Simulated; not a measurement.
# The interstitial Cu_i (void) in LiF (Fm-3m) at charge 0

How does the lattice of LiF (Fm-3m) respond to Cu_i (void) at charge 0, and which states lie at the filling edge? The model is a cell of 54 host atoms with 1 Cu put in.

Main program and level: unnamed code; plane-wave PAW DFT, PBEsol; relaxation and single points of a defect supercell.

**1. Set-up**

The cell holds 55 atoms: 27 Li, 27 F and 1 Cu. Its edges and angles: a = 8.499 Å, b = 8.499 Å, c = 8.499 Å, α = 60.0°, β = 60.0°, γ = 60.0°. It derives from LiF (space group Fm-3m). Nearest the centre at fractional (0.083, 0.750, 0.750): Cu55 at 0.00 Å, Li17 at 1.73 Å, F54 at 1.73 Å, F16 at 1.73 Å, F12 at 1.73 Å, Li5 at 1.73 Å, Li13 at 1.73 Å, Li35 at 1.73 Å.

Structure file:

```xyz
55
Lattice="0.0000 6.0099 6.0099 6.0099 0.0000 6.0099 6.0099 6.0099 0.0000" Properties=species:S:1:pos:R:3 pbc="T T T"
Li    0.0000    0.0000    0.0000
F     2.0033    2.0033    2.0033
Li    2.0033    2.0033    0.0000
F     4.0066    4.0066    2.0033
Li    4.0066    4.0066    0.0000
F     6.0099    6.0099    2.0033
Li    2.0033    0.0000    2.0033
F     4.0066    2.0033    4.0066
Li    4.0066    2.0033    2.0033
F     6.0099    4.0066    4.0066
Li    6.0099    4.0066    2.0033
F     8.0132    6.0099    4.0066
Li    4.0066    0.0000    4.0066
F     6.0099    2.0033    6.0099
Li    6.0099    2.0033    4.0066
F     8.0132    4.0066    6.0099
Li    8.0132    4.0066    4.0066
F    10.0165    6.0099    6.0099
Li    0.0000    2.0033    2.0033
F     2.0033    4.0066    4.0066
Li    2.0033    4.0066    2.0033
F     4.0066    6.0099    4.0066
Li    4.0066    6.0099    2.0033
F     6.0099    8.0132    4.0066
Li    2.0033    2.0033    4.0066
F     4.0066    4.0066    6.0099
Li    4.0066    4.0066    4.0066
F     6.0099    6.0099    6.0099
Li    6.0099    6.0099    4.0066
F     8.0132    8.0132    6.0099
Li    4.0066    2.0033    6.0099
F     6.0099    4.0066    8.0132
Li    6.0099    4.0066    6.0099
F     8.0132    6.0099    8.0132
Li    8.0132    6.0099    6.0099
F    10.0165    8.0132    8.0132
Li    0.0000    4.0066    4.0066
F     2.0033    6.0099    6.0099
Li    2.0033    6.0099    4.0066
F     4.0066    8.0132    6.0099
Li    4.0066    8.0132    4.0066
F     6.0099   10.0165    6.0099
Li    2.0033    4.0066    6.0099
F     4.0066    6.0099    8.0132
Li    4.0066    6.0099    6.0099
F     6.0099    8.0132    8.0132
Li    6.0099    8.0132    6.0099
F     8.0132   10.0165    8.0132
Li    4.0066    4.0066    8.0132
F     6.0099    6.0099   10.0165
Li    6.0099    6.0099    8.0132
F     8.0132    8.0132   10.0165
Li    8.0132    8.0132    8.0132
F    10.0165   10.0165   10.0165
Cu    9.0148    5.0082    5.0082
```

Screening for the image-charge correction: ε∞ = 2.09, ε0 = 9.46, from a response run on this crystal (DFPT, PBEsol) at that run's own cell.

The cell's shortest repeat is 8.5 Å.

The run is spin-polarised, with the moment locked to 1 μB.

**2. Geometry, PBEsol**

Each atom starts 0.05 Å or so off its site in a random direction: a symmetric start keeps its symmetry, and would miss off-centre moves and Jahn–Teller distortions. Forces are taken at one point at (¼, ¼, ¼). The electron count is odd, so at least one spin is unpaired; this run locks the moment at 1 μB.

q0_M1.relax/input.yaml

```yaml
crystal:
  lattice:
    - [0.0, 2.00329385, 2.00329385]
    - [2.00329385, 0.0, 2.00329385]
    - [2.00329385, 2.00329385, 0.0]
  atoms:
    - { symbol: Li, position: [0.0, 0.0, 0.0] }
    - { symbol: F, position: [0.5, 0.5, 0.5] }
  supercell: [3, 3, 3]
  defects: [{ interstitial: { symbol: Cu, position: [0.083333, 0.75, 0.75] } }]
basis:
  ecutwfc: 420
  xc_grid: 2
hamiltonian:
  xc: pbesol
  pseudopotentials: { kind: paw, paw: { folder: soft_1 }, xc_functional: pbe }
kpoints:
  mp_grid: { grid: [1, 1, 1], shift: [0.25, 0.25, 0.25] }
magnetization:
  spin_polarized: true
  initial_magnetization: 1
  spin_locking: { lock_magnetization: hard }
scf:
  occupations: { method: fixed }
  max_iter: 80
output:
  forces: true
  charged_corrections: { epsilon: 2.09, static_epsilon: 9.46 }
relax:
  f_tol: 0.02
  max_steps: 80
  random_displacement: { amplitude: 0.05, seed: 5963 }
checkpoint:
  write: "../q0_M1.relax.run"
  compress: false
  write_wavefunctions: true
  write_every: 100000
```

Command:

```bash
dft run input.yaml --threads 4 --pin off --max-ram 7536MiB --backend cpu --events-out ev --progress --plain --runs-dir out
```

Numbers of over 12 decimals in the logs are rounded to 6 here.

The program printed:

```text
[... repeated set-up lines and file paths are left out, and long positions are rounded to six places ...]
Engine: dft, aarch64-unknown-linux-gnu
Pseudopotentials: kind: paw
Pseudopotential: Li, paw, valence charge 3, recommended cutoff 420 eV (normal), soft_1/Li.paw
Pseudopotential: F, paw, valence charge 7, recommended cutoff 420 eV (normal), soft_1/F.paw
Pseudopotential: Cu, paw, valence charge 19, recommended cutoff 420 eV (normal), soft_1/Cu.paw
Functional definition: PBEsol
  exchange = pbesol_x
  correlation = pbesol_c
Crystal: 55 atoms, lattice volume = 434.138 Å³
Basis set: ecut = 420 eV, 8441 PW (Γ), exchange–correlation on 120×120×120 points (8 copies of the dense FFT grid, shifted against one another)
Bands: 200, of which v1, the nominal top of the filled ones, is band 145 counted from 1 (144 counted from 0)
Symmetry: 1 space group operations
k-points: 1
Non-local potential: Li, projectors of the file, l = 0: 3, l = 1: 2, l = 2: 1
Non-local potential: F, projectors of the file, l = 0: 2, l = 1: 2, l = 2: 1
Non-local potential: Cu, projectors of the file, l = 0: 3, l = 1: 2, l = 2: 3, l = 3: 1
PAW form: soft (Blöchl's): semilocal exchange-correlation on the pseudo side does not see the compensation charge
PAW frozen core: F, regenerated for the run's functional, and the local potential with it (the file was generated under x = pbe(κ = 0.804, μ = 0.219515), c = pbe(β = 0.066725))
PAW frozen core: Cu, regenerated for the run's functional, and the local potential with it (the file was generated under x = pbe(κ = 0.804, μ = 0.219515), c = pbe(β = 0.066725))
PAW one-centre angular grid: Li, 110 points (default); XC on 64 Gauss nodes
PAW one-centre angular grid: F, 110 points (default); XC on 64 Gauss nodes
PAW one-centre angular grid: Cu, 590 points (default); XC on 64 Gauss nodes
Initial density: superposition of atomic densities (chi_scale 0.1, normalization cell, long waves 2 % of neutral atoms (reshape's long-wave potential 1.02 eV rms, cloud 1.89 Å wide))
Starting moments: Σ|m| = 1 μB on 55 of 55 sites
Initial wavefunctions: pseudopotential atomic-orbital guess
Functional: x = pbesol(κ = 0.804, μ = 0.123457), c = pbesol(β = 0.046)
SCF iter   1: F=—  HF=-33786.305187 eV  |F-HF|=—  |Δ(HF+E_count)|=         —  Δρ=8.77e-2 (↑8.77e-2 ↓8.50e-2)  dr2=1.14e2  dr2_m=2.78e-1  M=1.000 μB ∫|m|=1.031 μB  β_m=0.30  ethr=3.10e-3  ⟨swp⟩=5.0  Hψ=1478  notcnv=0  defer=104
preconditioner: auto → Resta (q_TF=auto, 2.549 Å⁻¹)  ε∞=2.9  [insulator: Δε(μ)=1.251 eV  Ē_g=19.026 eV  n_scr=112 (ndim 8)  ℏωp=26.4 eV  f_vac=0.000  ε∞_Penn≈2.9]
spin=Collinear: Resta preconditioning applied to the charge; magnetization (m = ρ↑ − ρ↓) channel mixes plain (no charge-response kernel on spin).
SCF iter   2: F=—  HF=-33758.572332 eV  |F-HF|=—  |Δ(HF+E_count)|=    2.77e1  Δρ=4.26e-2 (↑4.26e-2 ↓4.04e-2)  dr2=3.42e1  dr2_m=9.72e-2  M=1.000 μB ∫|m|=1.024 μB  β_m=0.44  ethr=3.10e-3  ⟨swp⟩=3.0  Hψ=894  notcnv=0  defer=104
SCF iter   3: F=—  HF=-33748.976408 eV  |F-HF|=—  |Δ(HF+E_count)|=    9.60e0  Δρ=1.18e-2 (↑1.13e-2 ↓1.18e-2)  dr2=2.84e0  dr2_m=1.39e-2  M=1.000 μB ∫|m|=1.019 μB  β_m=0.48  ethr=3.10e-3  ⟨swp⟩=3.0  Hψ=694  notcnv=0  defer=105
SCF iter   4: F=—  HF=-33749.015303 eV  |F-HF|=—  |Δ(HF+E_count)|=   3.89e-2  Δρ=7.83e-3 (↑7.83e-3 ↓6.52e-3)  dr2=4.52e-1  dr2_m=2.09e-2  M=1.000 μB ∫|m|=1.034 μB  β_m=0.74  ethr=9.82e-4  ⟨swp⟩=2.0  Hψ=713  notcnv=0  defer=103
SCF iter   5: F=—  HF=-33749.697191 eV  |F-HF|=—  |Δ(HF+E_count)|=   6.82e-1  Δρ=1.12e-2 (↑1.12e-2 ↓1.01e-2)  dr2=9.36e-1  dr2_m=3.37e-3  M=1.000 μB ∫|m|=1.046 μB  β_m=0.60  ethr=1.56e-4  ⟨swp⟩=2.0  Hψ=710  notcnv=0  defer=106
SCF iter   6: F=—  HF=-33749.531074 eV  |F-HF|=—  |Δ(HF+E_count)|=   1.66e-1  Δρ=1.67e-3 (↑1.51e-3 ↓1.67e-3)  dr2=4.04e-2  dr2_m=7.43e-4  M=1.000 μB ∫|m|=1.045 μB  β_m=0.63  ethr=1.56e-4  ⟨swp⟩=2.0  Hψ=709  notcnv=0  defer=107
SCF iter   7: F=—  HF=-33749.518202 eV  |F-HF|=—  |Δ(HF+E_count)|=   1.29e-2  Δρ=5.62e-4 (↑5.62e-4 ↓3.39e-4)  dr2=3.68e-3  dr2_m=2.51e-4  M=1.000 μB ∫|m|=1.047 μB  β_m=0.82  ethr=1.40e-5  ⟨swp⟩=2.5  Hψ=598  notcnv=0  defer=107
SCF iter   8: F=—  HF=-33749.520385 eV  |F-HF|=—  |Δ(HF+E_count)|=   2.18e-3  Δρ=2.19e-4 (↑2.19e-4 ↓1.66e-4)  dr2=3.18e-4  dr2_m=1.19e-5  M=1.000 μB ∫|m|=1.046 μB  β_m=0.85  ethr=1.27e-6  ⟨swp⟩=3.0  Hψ=602  notcnv=0  defer=107
SCF iter   9: F=—  HF=-33749.520472 eV  |F-HF|=—  |Δ(HF+E_count)|=   8.70e-5  Δρ=9.59e-5 (↑8.46e-5 ↓9.59e-5)  dr2=8.17e-5  dr2_m=1.95e-6  M=1.000 μB ∫|m|=1.046 μB  β_m=0.80  ethr=1.10e-7  ⟨swp⟩=2.0  Hψ=642  notcnv=0  defer=107
SCF iter  10: F=—  HF=-33749.520458 eV  |F-HF|=—  |Δ(HF+E_count)|=   1.32e-5  Δρ=4.51e-5 (↑4.51e-5 ↓2.45e-5)  dr2=1.30e-5  dr2_m=6.13e-7  M=1.000 μB ∫|m|=1.046 μB  β_m=0.88  ethr=2.83e-8  ⟨swp⟩=2.5  Hψ=600  notcnv=0  defer=107
SCF iter  11: F=-33749.520456 eV  HF=-33749.520456 eV  |F-HF|=4.81e-7  |Δ(HF+E_count)|=   2.49e-6  Δρ=1.19e-5 (↑8.65e-6 ↓1.19e-5)  dr2=9.95e-7  dr2_m=1.93e-8  M=1.000 μB ∫|m|=1.046 μB  ethr=3.46e-9  ⟨swp⟩=4.0  Hψ=996  notcnv=0
SCF 1 converged in 11 iterations: F = -33749.520456 eV  dr2 = 9.95e-7
  greatest PAW one-centre occupation: 1.001 electrons in one spin orbital (limit 2), on the Cu atom at site 54 (counted from 0), in its partial waves of l = 1
relax step   1: F+E_penalty+E_count = -33749.52045552 eV  Δ(F+E_penalty+E_count) = +0.000e0 eV  max|allowed force component| = 4.692e0 eV/Å  Δτ_max = 0.0000 Å  (11 SCF iters, dr2 threshold 1.00e-5 eV, accepted)
[... the SCF cycles and remarks between the steps are left out from here to the last step ...]
relax step   2: F+E_penalty+E_count = -33752.77688649 eV  Δ(F+E_penalty+E_count) = -3.256e0 eV  max|allowed force component| = 2.962e0 eV/Å  Δτ_max = 0.0902 Å  (6 SCF iters, dr2 threshold 1.00e-4 eV, accepted)
relax step   3: F+E_penalty+E_count = -33756.74133874 eV  Δ(F+E_penalty+E_count) = -3.964e0 eV  max|allowed force component| = 1.169e0 eV/Å  Δτ_max = 0.2000 Å  (7 SCF iters, dr2 threshold 1.00e-4 eV, accepted)
relax step   4: F+E_penalty+E_count = -33757.70518260 eV  Δ(F+E_penalty+E_count) = -9.638e-1 eV  max|allowed force component| = 1.754e-1 eV/Å  Δτ_max = 0.2000 Å  (8 SCF iters, dr2 threshold 1.00e-4 eV, accepted)
relax step   5: F+E_penalty+E_count = -33757.71834490 eV  Δ(F+E_penalty+E_count) = -1.316e-2 eV  max|allowed force component| = 3.007e-2 eV/Å  Δτ_max = 0.0420 Å  (8 SCF iters, dr2 threshold 1.92e-6 eV, accepted)
relax step   6: F+E_penalty+E_count = -33757.71854433 eV  Δ(F+E_penalty+E_count) = -1.994e-4 eV  max|allowed force component| = 2.412e-2 eV/Å  Δτ_max = 0.0171 Å  (8 SCF iters, accepted)
SCF iter   1: F=—  HF=-33757.719018 eV  |F-HF|=—  |Δ(HF+E_count)|=         —  Δρ=5.14e-4 (↑5.01e-4 ↓5.14e-4)  dr2=1.94e-3  dr2_m=3.35e-5  M=1.000 μB ∫|m|=1.054 μB  β_m=0.30  ethr=2.71e-5  ⟨swp⟩=4.5  Hψ=632  notcnv=0  defer=106
SCF iter   2: F=—  HF=-33757.718657 eV  |F-HF|=—  |Δ(HF+E_count)|=   3.61e-4  Δρ=3.57e-4 (↑3.40e-4 ↓3.57e-4)  dr2=8.29e-4  dr2_m=1.58e-5  M=1.000 μB ∫|m|=1.054 μB  β_m=0.59  ethr=6.71e-7  ⟨swp⟩=2.0  Hψ=700  notcnv=0  defer=105
SCF iter   3: F=—  HF=-33757.718456 eV  |F-HF|=—  |Δ(HF+E_count)|=   2.01e-4  Δρ=4.62e-5 (↑4.51e-5 ↓4.62e-5)  dr2=1.86e-5  dr2_m=1.23e-6  M=1.000 μB ∫|m|=1.054 μB  β_m=0.69  ethr=2.87e-7  ⟨swp⟩=2.0  Hψ=593  notcnv=0  defer=102
SCF iter   4: F=—  HF=-33757.719051 eV  |F-HF|=—  |Δ(HF+E_count)|=   5.95e-4  Δρ=5.10e-5 (↑5.10e-5 ↓4.44e-5)  dr2=2.20e-5  dr2_m=2.17e-7  M=1.000 μB ∫|m|=1.054 μB  β_m=0.69  ethr=6.42e-9  ⟨swp⟩=2.0  Hψ=591  notcnv=0  defer=98
SCF iter   5: F=—  HF=-33757.719047 eV  |F-HF|=—  |Δ(HF+E_count)|=   3.89e-6  Δρ=1.40e-5 (↑1.40e-5 ↓1.29e-5)  dr2=1.82e-6  dr2_m=1.10e-8  M=1.000 μB ∫|m|=1.054 μB  β_m=0.58  ethr=6.42e-9  ⟨swp⟩=2.0  Hψ=591  notcnv=0  defer=98
iter 6 did not close the SCF: its close was put off for a magnetic moment that had not settled (scf_convergence_deferred on its scf_iter line)
SCF iter   6: F=-33757.719046 eV  HF=-33757.719046 eV  |F-HF|=8.48e-9  |Δ(HF+E_count)|=   3.94e-7  Δρ=2.62e-6 (↑2.16e-6 ↓2.62e-6)  dr2=8.20e-8  dr2_m=1.99e-9  M=1.000 μB ∫|m|=1.054 μB  β_m=0.72  ethr=3.46e-11  ⟨swp⟩=2.0  Hψ=1288  notcnv=0
SCF iter   7: F=-33757.719046 eV  HF=-33757.719046 eV  |F-HF|=1.67e-10  |Δ(HF+E_count)|=   1.74e-8  Δρ=7.77e-7 (↑7.68e-7 ↓7.77e-7)  dr2=9.59e-9  dr2_m=1.09e-10  M=1.000 μB ∫|m|=1.054 μB  ethr=2.84e-11  ⟨swp⟩=1.5  Hψ=972  notcnv=0
SCF 7 converged in 7 iterations: F = -33757.719046 eV  dr2 = 9.59e-9
relax step   7: F+E_penalty+E_count = -33757.71904630 eV  Δ(F+E_penalty+E_count) = -5.020e-4 eV  max|allowed force component| = 6.413e-3 eV/Å  Δτ_max = 0.0079 Å  (7 SCF iters, accepted)
NSCF: frozen V_eff on 1 k-points
the band table was solved once a step of the walk had ended and its energy, with any forces and stress, was formed, with the checks that follow a solve (1888 applications of the Hamiltonian). They found nothing against the state; [...]
SCF converged after 7 iterations
Stability checked in part: among states of this total moment the steps that led to this state did not find it unstable. No probe was made; neither looks for a lower state of another moment (fixed_total_moment; see scf.lower_state_search)
Magnetization: 1.0000 μB (145.0000 up, 144.0000 down)
Absolute magnetization: 1.1046 μB (∫|ρ↑−ρ↓|, with the PAW one-centre terms)
Spin contamination: 0.0033 ħ² per cell (⟨S²⟩ above its minimum at these occupations)
Per-site moments (μB) at R_I (Å): [(0.000796942, 0.759051), (0.000194529, 0.802628), (0.000906889, 0.760404), [... 52 left out ...]
Free energy (F): -33757.719046 eV
Harris-Foulkes:  -33757.719046 eV  (|F-HF|=1.67e-10)
Internal energy: -33757.719046 eV  (E = F + TS)
E sigma→0 (E₀):  -33757.719046 eV
Fermi energy:    8.049539 (↑ 8.049539, ↓ 5.496905) eV
--- Per-component energies (eV) ---
  E_band       = -3541.532364
  E_kinetic    = 6109.520967
  E_local      = -23707.949527  (includes V_loc(G=0)·N_el)
  E_nonlocal   = 2755.797333
  E_hartree    = 8787.008063
  E_xc         = -2389.493951
  E_vxc        = -3087.588975  (∫ρ·V_xc dr)
  E_paw        = -7761.568069  (= ΣΔE_a)
  E_vpaw       = -3185.355610  (= ΣTr[D̂ρ^β])
  E_aug_tail   = 0.027346  (compensation charges beyond the density's cutoff)
  E_ewald      = -17552.413362
  E_core_change = 1.352155  (= ΣΔE_core)
  E_smearing   = -0.000000  (= −TS)
  E_closure    = 0.000000  (closes the sum)
  Σ components = -33757.719046   (vs F -33757.719046, Δ=0.00e0)
--- Forces (eV/Å), atoms counted from 1 ---
  atom   1  Li     0.00315188    -0.00101744    -0.00120195
  atom   2  F     -0.00020016     0.00039510     0.00022377
  [... 2 atoms left out ...]
  atom   5  Li    -0.00179937    -0.00142972    -0.00055587
  [... 6 atoms left out ...]
  atom  12  F     -0.00312655    -0.00607889     0.00051174
  atom  13  Li    -0.00187869    -0.00136302    -0.00127079
  [... 2 atoms left out ...]
  atom  16  F     -0.00187653     0.00042784    -0.00561784
  atom  17  Li    -0.00204854    -0.00136405    -0.00075071
  atom  18  F     -0.00086062     0.00317327     0.00392976
  [... 16 atoms left out ...]
  atom  35  Li    -0.00322593    -0.00133940    -0.00092623
  [... 12 atoms left out ...]
  atom  48  F     -0.00003131    -0.00234953    -0.00035808
  [... 5 atoms left out ...]
  atom  54  F     -0.00576692    -0.00333509    -0.00198437
  atom  55  Cu     0.00088437     0.00116102     0.00087300
  max |Σ_I F_I| component: 8.15e-5 eV/Å
--- Band table (eV) ---
  k-point 0 ↑: bands = ["-104.1733", "-61.7639", "-61.7637", "-61.7554", [... 192 left out ...] "19.2068", "19.2073", "19.3906", "19.5992"]
  k-point 0 ↓: bands = ["-104.2216", "-61.7979", "-61.7978", "-61.7944", [... 192 left out ...] "19.2970", "19.2974", "19.4579", "19.6578"]
--- Relaxed structure (7 steps of the walk, 7 accepted, 0 SCFs on fresh bases) ---
  F+E_penalty+E_count = -33757.71904630 eV   max|allowed force component| = 6.413e-3 eV/Å
  atoms:
    - { symbol: Li, position: [0.001666, 0.001640, 0.001064] }
    - { symbol: F, position: [0.165371, 0.167983, 0.167396] }
    [... 2 atoms left out ...]
    - { symbol: Li, position: [-0.021320, 0.065142, 0.643708] }
    [... 6 atoms left out ...]
    - { symbol: F, position: [0.183303, 0.449897, 0.848401] }
    - { symbol: Li, position: [-0.021292, 0.644281, 0.064556] }
    [... 2 atoms left out ...]
    - { symbol: F, position: [0.183333, 0.848958, 0.449293] }
    - { symbol: Li, position: [-0.020134, 0.645430, 0.644876] }
    - { symbol: F, position: [0.184515, 0.850147, 0.849606] }
    [... 16 atoms left out ...]
    - { symbol: Li, position: [0.399422, 0.644351, 0.643772] }
    [... 12 atoms left out ...]
    - { symbol: F, position: [0.830407, 0.495965, 0.832660] }
    [... 5 atoms left out ...]
    - { symbol: F, position: [0.784261, 0.848963, 0.848400] }
    - { symbol: Cu, position: [0.084877, 0.750592, 0.749980] }
```

Run time: 50 s. Hardware: 4 threads of Arm Neoverse V2, shared host; peak memory 1.3 GiB; 3.2 min of CPU time.

Relaxation path:

```
step  energy less that of the first step (eV)  largest force component (eV/Å)
   1                                   0.0000                          4.6923
   2                                  -3.2564                          2.9615
   3                                  -7.2209                          1.1688
   4                                  -8.1847                          0.1754
   5                                  -8.1979                          0.0301
   6                                  -8.1981                          0.0241
   7                                  -8.1986                          0.0064
```

The atoms that moved most (Å, from the sites as typed, ahead of the random displacement, the mean shift of all atoms taken out):

| atom | dx | dy | dz | length |
| --- | --- | --- | --- | --- |
| Li5 | 0.262 | -0.264 | 0.262 | 0.455 |
| Li13 | 0.262 | 0.262 | -0.264 | 0.455 |
| Li35 | -0.263 | 0.262 | 0.262 | 0.454 |
| Li17 | -0.250 | -0.250 | -0.250 | 0.433 |
| F18 | 0.208 | 0.207 | 0.207 | 0.359 |
| F54 | 0.193 | -0.202 | -0.202 | 0.345 |
| F16 | -0.202 | -0.202 | 0.193 | 0.345 |
| F12 | -0.202 | 0.193 | -0.202 | 0.345 |

The largest force component ends at 0.0064 eV/Å, within the tolerance of 0.02 eV/Å. The energy fell by 8.20 eV, counted from the randomly displaced start.

Neighbours of Cu55 at the end:

| atom | distance (Å) |
| --- | --- |
| F18 | 2.074 |
| F54 | 2.086 |
| F16 | 2.087 |
| F12 | 2.087 |
| Li35 | 2.183 |
| Li5 | 2.183 |
| Li13 | 2.183 |
| Li17 | 2.188 |

[end of part 1 of 2]

[Logs are printed without paths, hosts, clocks, repeated set-up lines and the standing remarks that a program may print on its own settings, such as how far it seeks lower states.]

[Hosts, paths, dates, database ids (printed as entryN), source tags and the programs' standing remarks are cut or masked in the printed files.]

[A defect's name tells the site on which it was built; relaxed atoms can leave that site.]

[For some hosts the program warned that the k-mesh of the response run may be too coarse for force constants and the static dielectric constant; such warnings are not shown here.]
